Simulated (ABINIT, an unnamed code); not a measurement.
**AgBr (Fm-3m): a worked LO-TO splitting**

Aim: work out the LO frequency and the static dielectric constant of AgBr (Fm-3m) from one linear-response run, then check them.

Program: ABINIT 10.8.3. Level of theory: DFT LDA, scalar-relativistic, plane waves, PseudoDojo norm-conserving pseudopotentials. Results are calculated unless marked as measured.

The database entry behind the starting cell differs from later determinations by our own check (about 0.6 % short of the room-temperature cell), so it need not match the best structure at ambient conditions.

## Step 1: Set-up

Symmetry: Fm-3m, No. 225, cubic system. The conventional cell has a = 5.583 Å, b = 5.583 Å, c = 5.583 Å, α = 90.00°, β = 90.00°, γ = 90.00°. Ag has 6 Br at 2.79 Å nearest. Nearest to Br lie 6 Ag at 2.79 Å. Farther neighbours and most contacts between anions are not listed.

Structure file:

```xyz
2
Lattice="0.0000 2.7917 2.7917 2.7917 0.0000 2.7917 2.7917 2.7917 0.0000" Properties=species:S:1:pos:R:3 pbc="T T T"
Ag    0.0000    0.0000    0.0000
Br    2.7917    2.7917    2.7917
```

This is the cell after its relaxation at this level of theory, not the database cell from which that began.

## Step 2: What the response run gave

A linear-response run on the relaxed cell, with the response to an electric field; only its zone-centre results are used. Cutoff 39 Ha, k mesh 8×8×8 with shifts.

Numbers of over 12 decimals in the logs are rounded to 6 here.

Output:

```text
[banners, grids, parts of the stress and lines that vanish by symmetry left out]
- input  file    -> dfpt_gamma.abi
- output file    -> dfpt_gamma.abo
- root for input  files -> dfpt_gammai
[...]
DATASET    1 : space group Fm -3 m (#225); Bravais cF (face-center cubic)
[...]
nfft =       91125          nkpt =        1024
[...]
DATASET    2 : space group Fm -3 m (#225); Bravais cF (face-center cubic)
[...]
nfft =       91125          nkpt =        1024
[...]
DATASET    3 : space group Fm -3 m (#225); Bravais cF (face-center cubic)
[...]
mpw =        3449          nfft =       91125          nkpt =        1024
[...]
== DATASET  1 ==================================================================
[...]
cutoff_energies: {ecut:  39.0, pawecutdg:  -1.0, }
[...]
- 35.00000   7.00000  180309                  znucl, zion, pspdat
[...]
Perturbation : derivative vs k along direction   1
[...]
-ETOT  1  -28.618160772519     -2.862E+01 7.686E-01 0.000E+00
 ETOT  2  -28.934523902483     -3.164E-01 3.482E-02 0.000E+00
 ETOT  3  -28.948027312971     -1.350E-02 3.055E-03 0.000E+00
 ETOT  4  -28.948904754814     -8.774E-04 3.730E-04 0.000E+00
 ETOT  5  -28.948972722837     -6.797E-05 4.940E-05 0.000E+00
[...]
At SCF step   24   max residual=  9.99E-21 < tolwfr=  1.00E-20 =>converged.
[...]
Perturbation : derivative vs k along direction   2
[...]
-ETOT  1  -28.618160772113     -2.862E+01 7.686E-01 0.000E+00
[...]
At SCF step   24   max residual=  1.00E-20 < tolwfr=  1.00E-20 =>converged.
[...]
Perturbation : derivative vs k along direction   3
[...]
-ETOT  1  -28.618160771708     -2.862E+01 7.686E-01 0.000E+00
[...]
At SCF step   24   max residual=  9.99E-21 < tolwfr=  1.00E-20 =>converged.
[...]
1        1       1.2203488707    0.0000000000
     1        2       0.6101744353    0.0000000000
     1        3       0.6101744353    0.0000000000
     2        1       0.6101744353    0.0000000000
     2        2       1.2203488707    0.0000000000
     2        3       0.6101744353    0.0000000000
     3        1       0.6101744353    0.0000000000
     3        2       0.6101744353    0.0000000000
     3        3       1.2203488707    0.0000000000
[...]
== DATASET  2 ==================================================================
[...]
cutoff_energies: {ecut:  39.0, pawecutdg:  -1.0, }
[...]
Perturbation : displacement of atom   1   along direction   1
[...]
1    4   1    4         6.9225551182        -0.0000000000
   1    4   2    4         0.0000000000        -0.0000000000
   1    4   3    4         0.0000000000        -0.0000000000
   2    4   1    4         0.0000000000        -0.0000000000
   2    4   2    4         6.9225551182        -0.0000000000
   2    4   3    4         0.0000000000        -0.0000000000
   3    4   1    4         0.0000000000        -0.0000000000
   3    4   2    4         0.0000000000        -0.0000000000
   3    4   3    4         6.9225551182        -0.0000000000
  Effective charges, in cartesian coordinates,
[...]
1    1   1    4         1.5095013252         0.0000000000
   2    1   1    4         0.0000000000         0.0000000000
   3    1   1    4        -0.0000000000         0.0000000000
   1    2   1    4        -1.5090745647         0.0000000000
   2    2   1    4         0.0000000000         0.0000000000
[...]
Effective charges, in cartesian coordinates,
[...]
2    4   1    2         0.0000000000         0.0000000000
   3    4   1    2         0.0000000000         0.0000000000
   1    4   2    2         0.0000000000         0.0000000000
   2    4   2    2        -1.5090745213         0.0000000000
   3    4   2    2        -0.0000000000         0.0000000000
   1    4   3    2        -0.0000000000         0.0000000000
   2    4   3    2        -0.0000000000         0.0000000000
   3    4   3    2        -1.5090745213         0.0000000000
  Phonon wavevector (reduced coordinates) :  0.00000  0.00000  0.00000
 Phonon energies in Hartree :
[...]
Phonon frequencies in cm-1    :
-  1.860598E+00  1.860598E+00  1.860598E+00  9.691718E+01  9.691718E+01
-  9.691718E+01
  Phonon at Gamma, with non-analyticity in the
[...]
Phonon energies in Hartree :
[...]
Phonon frequencies in cm-1    :
-  1.860598E+00  1.860598E+00  1.860634E+00  9.691718E+01  9.691718E+01
-  1.322832E+02
  Phonon at Gamma, with non-analyticity in the
[...]
Phonon energies in Hartree :
[...]
Phonon frequencies in cm-1    :
-  1.860598E+00  1.860598E+00  1.860634E+00  9.691718E+01  9.691718E+01
-  1.322832E+02
  Phonon at Gamma, with non-analyticity in the
[...]
Phonon energies in Hartree :
[...]
Phonon frequencies in cm-1    :
-  1.860598E+00  1.860598E+00  1.860634E+00  9.691718E+01  9.691718E+01
-  1.322832E+02
[...]
== DATASET  3 ==================================================================
[...]
cutoff_energies: {ecut:  39.0, pawecutdg:  -1.0, }
[...]
1          1       -0.000000000       -0.000000000       -0.000000000
[...]
1          2       -0.000000000       -0.000000000       -0.000000000
[...]
1          3       -0.000000000       -0.000000000       -0.000000000
[...]
2          1       -0.000000000       -0.000000000       -0.000000000
[...]
2          2       -0.000000000       -0.000000000       -0.000000000
[...]
2          3       -0.000000000       -0.000000000       -0.000000000
[...]
strten2     0.0000000000E+00  0.0000000000E+00  0.0000000000E+00
           strten3     0.0000000000E+00  0.0000000000E+00  0.0000000000E+00
================================================================================
```

| quantity | value |
| --- | --- |
| cell volume Ω (Å³) | 43.516 |
| mass of Ag (u) | 107.868 |
| mass of Br (u) | 79.904 |
| Born charge of Ag, raw (e) | 1.510 |
| Born charge of Br, raw (e) | -1.509 |
| ε∞ | 6.923 |
| ω(TO) after the sum rule (cm⁻¹) | 96.9 |

## Step 3: The calculation

The charges must sum to zero over the cell; taking off their mean, 0.000 e, leaves Z* = 1.509 e on Ag. In the polar mode Ag moves against Br, so the reduced mass is μ = 107.87 × 79.90 / 187.77 = 45.902 u.

A longitudinal wave builds up a field that adds to the restoring force: ω(LO)² = ω(TO)² + 4π Z*² / (μ Ω ε∞), in Hartree atomic units. With μ = 83674 electron masses and Ω = 293.66 bohr³ the second term is 1.6829e-07 Ha², or 8106 cm⁻² (1 Ha = 219474.6 cm⁻¹).

So ω(LO) = √(9390 + 8106) = 132.3 cm⁻¹, and by the Lyddane-Sachs-Teller relation ε₀ = ε∞ (ω(LO)/ω(TO))² = 12.90.

## Step 4: Check against the program

The analysis program adds the same non-analytic term to the full matrix.

Output:

```text
[banners, grids, parts of the stress and lines that vanish by symmetry left out]
-outvars_anaddb: echo values of input variables ----------------------

 Flags :
[...]
Dielectric Tensor and Effective Charges
[...]
Effective charge tensors after
[...]
1          1       -0.000000000       -0.000000000       -0.000000000
[...]
1          2       -0.000000000       -0.000000000       -0.000000000
[...]
1          3       -0.000000000       -0.000000000       -0.000000000
[...]
2          1       -0.000000000       -0.000000000       -0.000000000
[...]
2          2       -0.000000000       -0.000000000       -0.000000000
[...]
2          3       -0.000000000       -0.000000000       -0.000000000
[...]
Phonon wavevector (reduced coordinates) :  0.00000  0.00000  0.00000
 Phonon energies in Hartree :
[...]
Phonon energies in meV     :
-  0.000000E+00  0.000000E+00  0.000000E+00  1.201455E+01  1.201455E+01
-  1.201455E+01
 Phonon frequencies in cm-1    :
-  0.000000E+00  0.000000E+00  0.000000E+00  9.690390E+01  9.690390E+01
-  9.690390E+01
 Phonon frequencies in Thz     :
-  0.000000E+00  0.000000E+00  0.000000E+00  2.905106E+00  2.905106E+00
-  2.905106E+00
 Phonon energies in Kelvin  :
-  0.000000E+00  0.000000E+00  0.000000E+00  1.394231E+02  1.394231E+02
-  1.394231E+02
[...]
-  1  0.00000000E+00  0.00000000E+00  1.70924444E-03
-     0.00000000E+00  0.00000000E+00  0.00000000E+00
-  2  0.00000000E+00  0.00000000E+00  1.70924561E-03
-     0.00000000E+00  0.00000000E+00  0.00000000E+00
[...]
-  1  0.00000000E+00  1.70924444E-03  0.00000000E+00
-     0.00000000E+00  0.00000000E+00  0.00000000E+00
-  2  0.00000000E+00  1.70924561E-03  0.00000000E+00
-     0.00000000E+00  0.00000000E+00  0.00000000E+00
[...]
-  1  1.70924444E-03  0.00000000E+00  0.00000000E+00
-     0.00000000E+00  0.00000000E+00  0.00000000E+00
-  2  1.70924561E-03  0.00000000E+00  0.00000000E+00
-     0.00000000E+00  0.00000000E+00  0.00000000E+00
[...]
-  1  0.00000000E+00  0.00000000E+00  1.47109940E-03
-     0.00000000E+00  0.00000000E+00  0.00000000E+00
-  2  0.00000000E+00  0.00000000E+00 -1.98594232E-03
-     0.00000000E+00  0.00000000E+00  0.00000000E+00
[...]
-  1  0.00000000E+00  1.47109939E-03  0.00000000E+00
-     0.00000000E+00  0.00000000E+00  0.00000000E+00
-  2  0.00000000E+00 -1.98594232E-03  0.00000000E+00
-     0.00000000E+00  0.00000000E+00  0.00000000E+00
[...]
-  1  1.47109939E-03  0.00000000E+00  0.00000000E+00
-     0.00000000E+00  0.00000000E+00  0.00000000E+00
-  2 -1.98594232E-03  0.00000000E+00  0.00000000E+00
[...]
-  1.639998E+01
 Phonon frequencies in cm-1    :
-  0.000000E+00  0.000000E+00  0.000000E+00  9.690390E+01  9.690390E+01
-  1.322748E+02
 Phonon frequencies in Thz     :
-  0.000000E+00  0.000000E+00  0.000000E+00  2.905106E+00  2.905106E+00
-  3.965499E+00
 Phonon energies in Kelvin  :
-  0.000000E+00  0.000000E+00  0.000000E+00  1.394231E+02  1.394231E+02
-  1.903139E+02
[...]
-  1  0.00000000E+00  0.00000000E+00  1.70924444E-03
[...]
-  2  0.00000000E+00  0.00000000E+00  1.70924561E-03
[...]
Phonon at Gamma, with non-analyticity in the
[...]
Phonon energies in Hartree :
[...]
Phonon energies in meV     :
-  0.000000E+00  0.000000E+00  0.000000E+00  1.201455E+01  1.201455E+01
-  1.639998E+01
 Phonon frequencies in cm-1    :
-  0.000000E+00  0.000000E+00  0.000000E+00  9.690390E+01  9.690390E+01
-  1.322748E+02
 Phonon frequencies in Thz     :
-  0.000000E+00  0.000000E+00  0.000000E+00  2.905106E+00  2.905106E+00
-  3.965499E+00
 Phonon energies in Kelvin  :
-  0.000000E+00  0.000000E+00  0.000000E+00  1.394231E+02  1.394231E+02
-  1.903139E+02
[...]
Phonon at Gamma, with non-analyticity in the
[...]
Phonon energies in Hartree :
[...]
Phonon energies in meV     :
-  0.000000E+00  0.000000E+00  0.000000E+00  1.201455E+01  1.201455E+01
-  1.639998E+01
 Phonon frequencies in cm-1    :
-  0.000000E+00  0.000000E+00  0.000000E+00  9.690390E+01  9.690390E+01
-  1.322748E+02
 Phonon frequencies in Thz     :
-  0.000000E+00  0.000000E+00  0.000000E+00  2.905106E+00  2.905106E+00
-  3.965499E+00
 Phonon energies in Kelvin  :
-  0.000000E+00  0.000000E+00  0.000000E+00  1.394231E+02  1.394231E+02
-  1.903139E+02
[...]
-  1  1.07783055E-06 -1.70924113E-03 -3.22537741E-06
[...]
-  2  1.07801209E-06 -1.70924212E-03 -3.22519881E-06
[...]
-  1  1.70924399E-03  1.07646720E-06  8.05075888E-07
[...]
-  2  1.70924497E-03  1.07628716E-06  8.04895659E-07
[...]
-  1  1.55558722E-04  9.53684564E-04 -1.10924329E-03
[...]
-  2 -2.09999848E-04 -1.28744702E-03  1.49744687E-03
[...]
-  1  1.19103195E-03 -7.30233780E-04 -4.60798170E-04
[...]
-  2 -1.60785924E-03  9.85794822E-04  6.22064416E-04
[...]
-         0.000000000       0.000000000       0.000000000
-         0.000000000       0.000000000       0.000000000
[...]
-         0.000000000       0.000000000       0.000000000
-         0.000000000       0.000000000       0.000000000
-         0.000000000       0.000000000       0.000000000
[...]
-         0.000000000       0.000000000       0.000000000
-         0.000000000       0.000000000       0.000000000
-         0.000000000       0.000000000       0.000000000
[...]
Direction                     Dielectric constant
[...]
0.00000   0.00000   1.00000     12.89846811
   1.00000   1.00000   1.00000     12.89846811
-
```

| quantity | by hand | program |
| --- | --- | --- |
| ω(LO) (cm⁻¹) | 132.3 | 132.3 |
| ε₀ | 12.90 | 12.90 |

## Step 5: Outcome

| Property | Result |
| --- | --- |
| TO mode | 96.90 cm⁻¹ |
| LO mode | 132.3 cm⁻¹ |
| static dielectric constant | 12.90 |

**Reading.** The LO mode of AgBr (Fm-3m) lies at 132 cm⁻¹, 35 cm⁻¹ above the TO mode; the formula meets the program within 0.1 cm⁻¹, as it must for a cubic crystal with one polar mode. ω(LO)² − ω(TO)² goes with Z*²/ε∞: an error of 5 % in ε∞ would move the LO mode by 1.5 cm⁻¹, and semilocal functionals tend to overestimate ε∞. These are harmonic values at zero temperature, at the volume of this functional, for the structure held cubic; stability elsewhere in the zone is no part of this calculation.

Wall times in the study that this comes from, which may hold more runs than are used here (ABINIT, LDA, AgBr, 2 atoms, k-mesh 8×8×8, cutoff 39 Ha), on shared hosts:

| run | hardware | wall time |
| --- | --- | --- |
| single point | 8 MPI ranks of Intel Xeon 6975P-C (Granite Rapids) | 20 s |
| zone-centre linear response | 8 MPI ranks of Intel Xeon 6975P-C (Granite Rapids) | 27 min |
| zone-centre analysis | 1 thread of Intel Xeon 6975P-C (Granite Rapids) | 1.1 s |

Each time is that of one step. Some steps read the files of earlier runs, which need not all be listed here.

[Host names and launcher messages were left out of these logs when they were recorded.]

[Logs are printed without paths, hosts, clocks, repeated set-up lines and the standing remarks that a program may print on its own settings, such as how far it seeks lower states.]

[Hosts, paths, dates, database ids (printed as entryN), source tags and the programs' standing remarks are cut or masked in the printed files.]
